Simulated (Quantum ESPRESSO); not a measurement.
```json
{"subject": "Fixed-spin-moment curve of MnIr", "lattice_ang": [[2.7259, 0.0, 0.0], [0.0, 2.7259, 0.0], [0.0, 0.0, 3.643]], "atoms": [["Mn", 0.5, 0.5, 0.5], ["Ir", 0.0, 0.0, 0.0]], "method": "PBE; plane waves with GBRV 1.5 PBE potentials, no spin-orbit coupling (and 1 further level or step)", "program": "Quantum ESPRESSO 7.5", "settings_of_one_run": "GBRV 1.5 PBE, potential files Ir: ir_pbe_v1.2.uspp.F.UPF, Mn: mn_pbe_v1.5.uspp.F.UPF, cutoff 544.23 eV, 10×10×10 k-mesh, 24 bands, fermi-dirac occupations, smearing width 0.1 eV, collinear spin, SCF threshold 4.00e-9, starting moments 3.5 0 μB", "cost": "8 runs, 6.8 min in all on 2 MPI ranks of Arm Neoverse V1, shared host (the runs of this entry)", "notes": "The run is spin-polarised, with a total moment of 2.44 μB a cell (absolute 2.82). The cell holds one seeded atom, so opposed orders, which may lie lower, cannot form in it.", "results": {"moment_of_the_free_run": "2.44 μB a cell", "energy_at_zero_total_moment": "148 meV a cell over the lowest", "delta_e_delta_m2_from_the_lowest_point_to_2p74_and_to_2p19_mu_b": "58 and 19 meV/μB²"}}
```

[Logs and program files are shortened in this print: banners, set-up blocks, solver, clock and traceback lines can be left out without a mark of their own.]

[Logs are printed without paths, hosts, clocks, repeated set-up lines and the standing remarks that a program may print on its own settings, such as how far it seeks lower states.]

[Hosts, paths, dates, database ids (printed as entryN), source tags and the programs' standing remarks are cut or masked in the printed files.]

[Where a cell is said to come from a database of computed structures, the database is the Materials Project.]
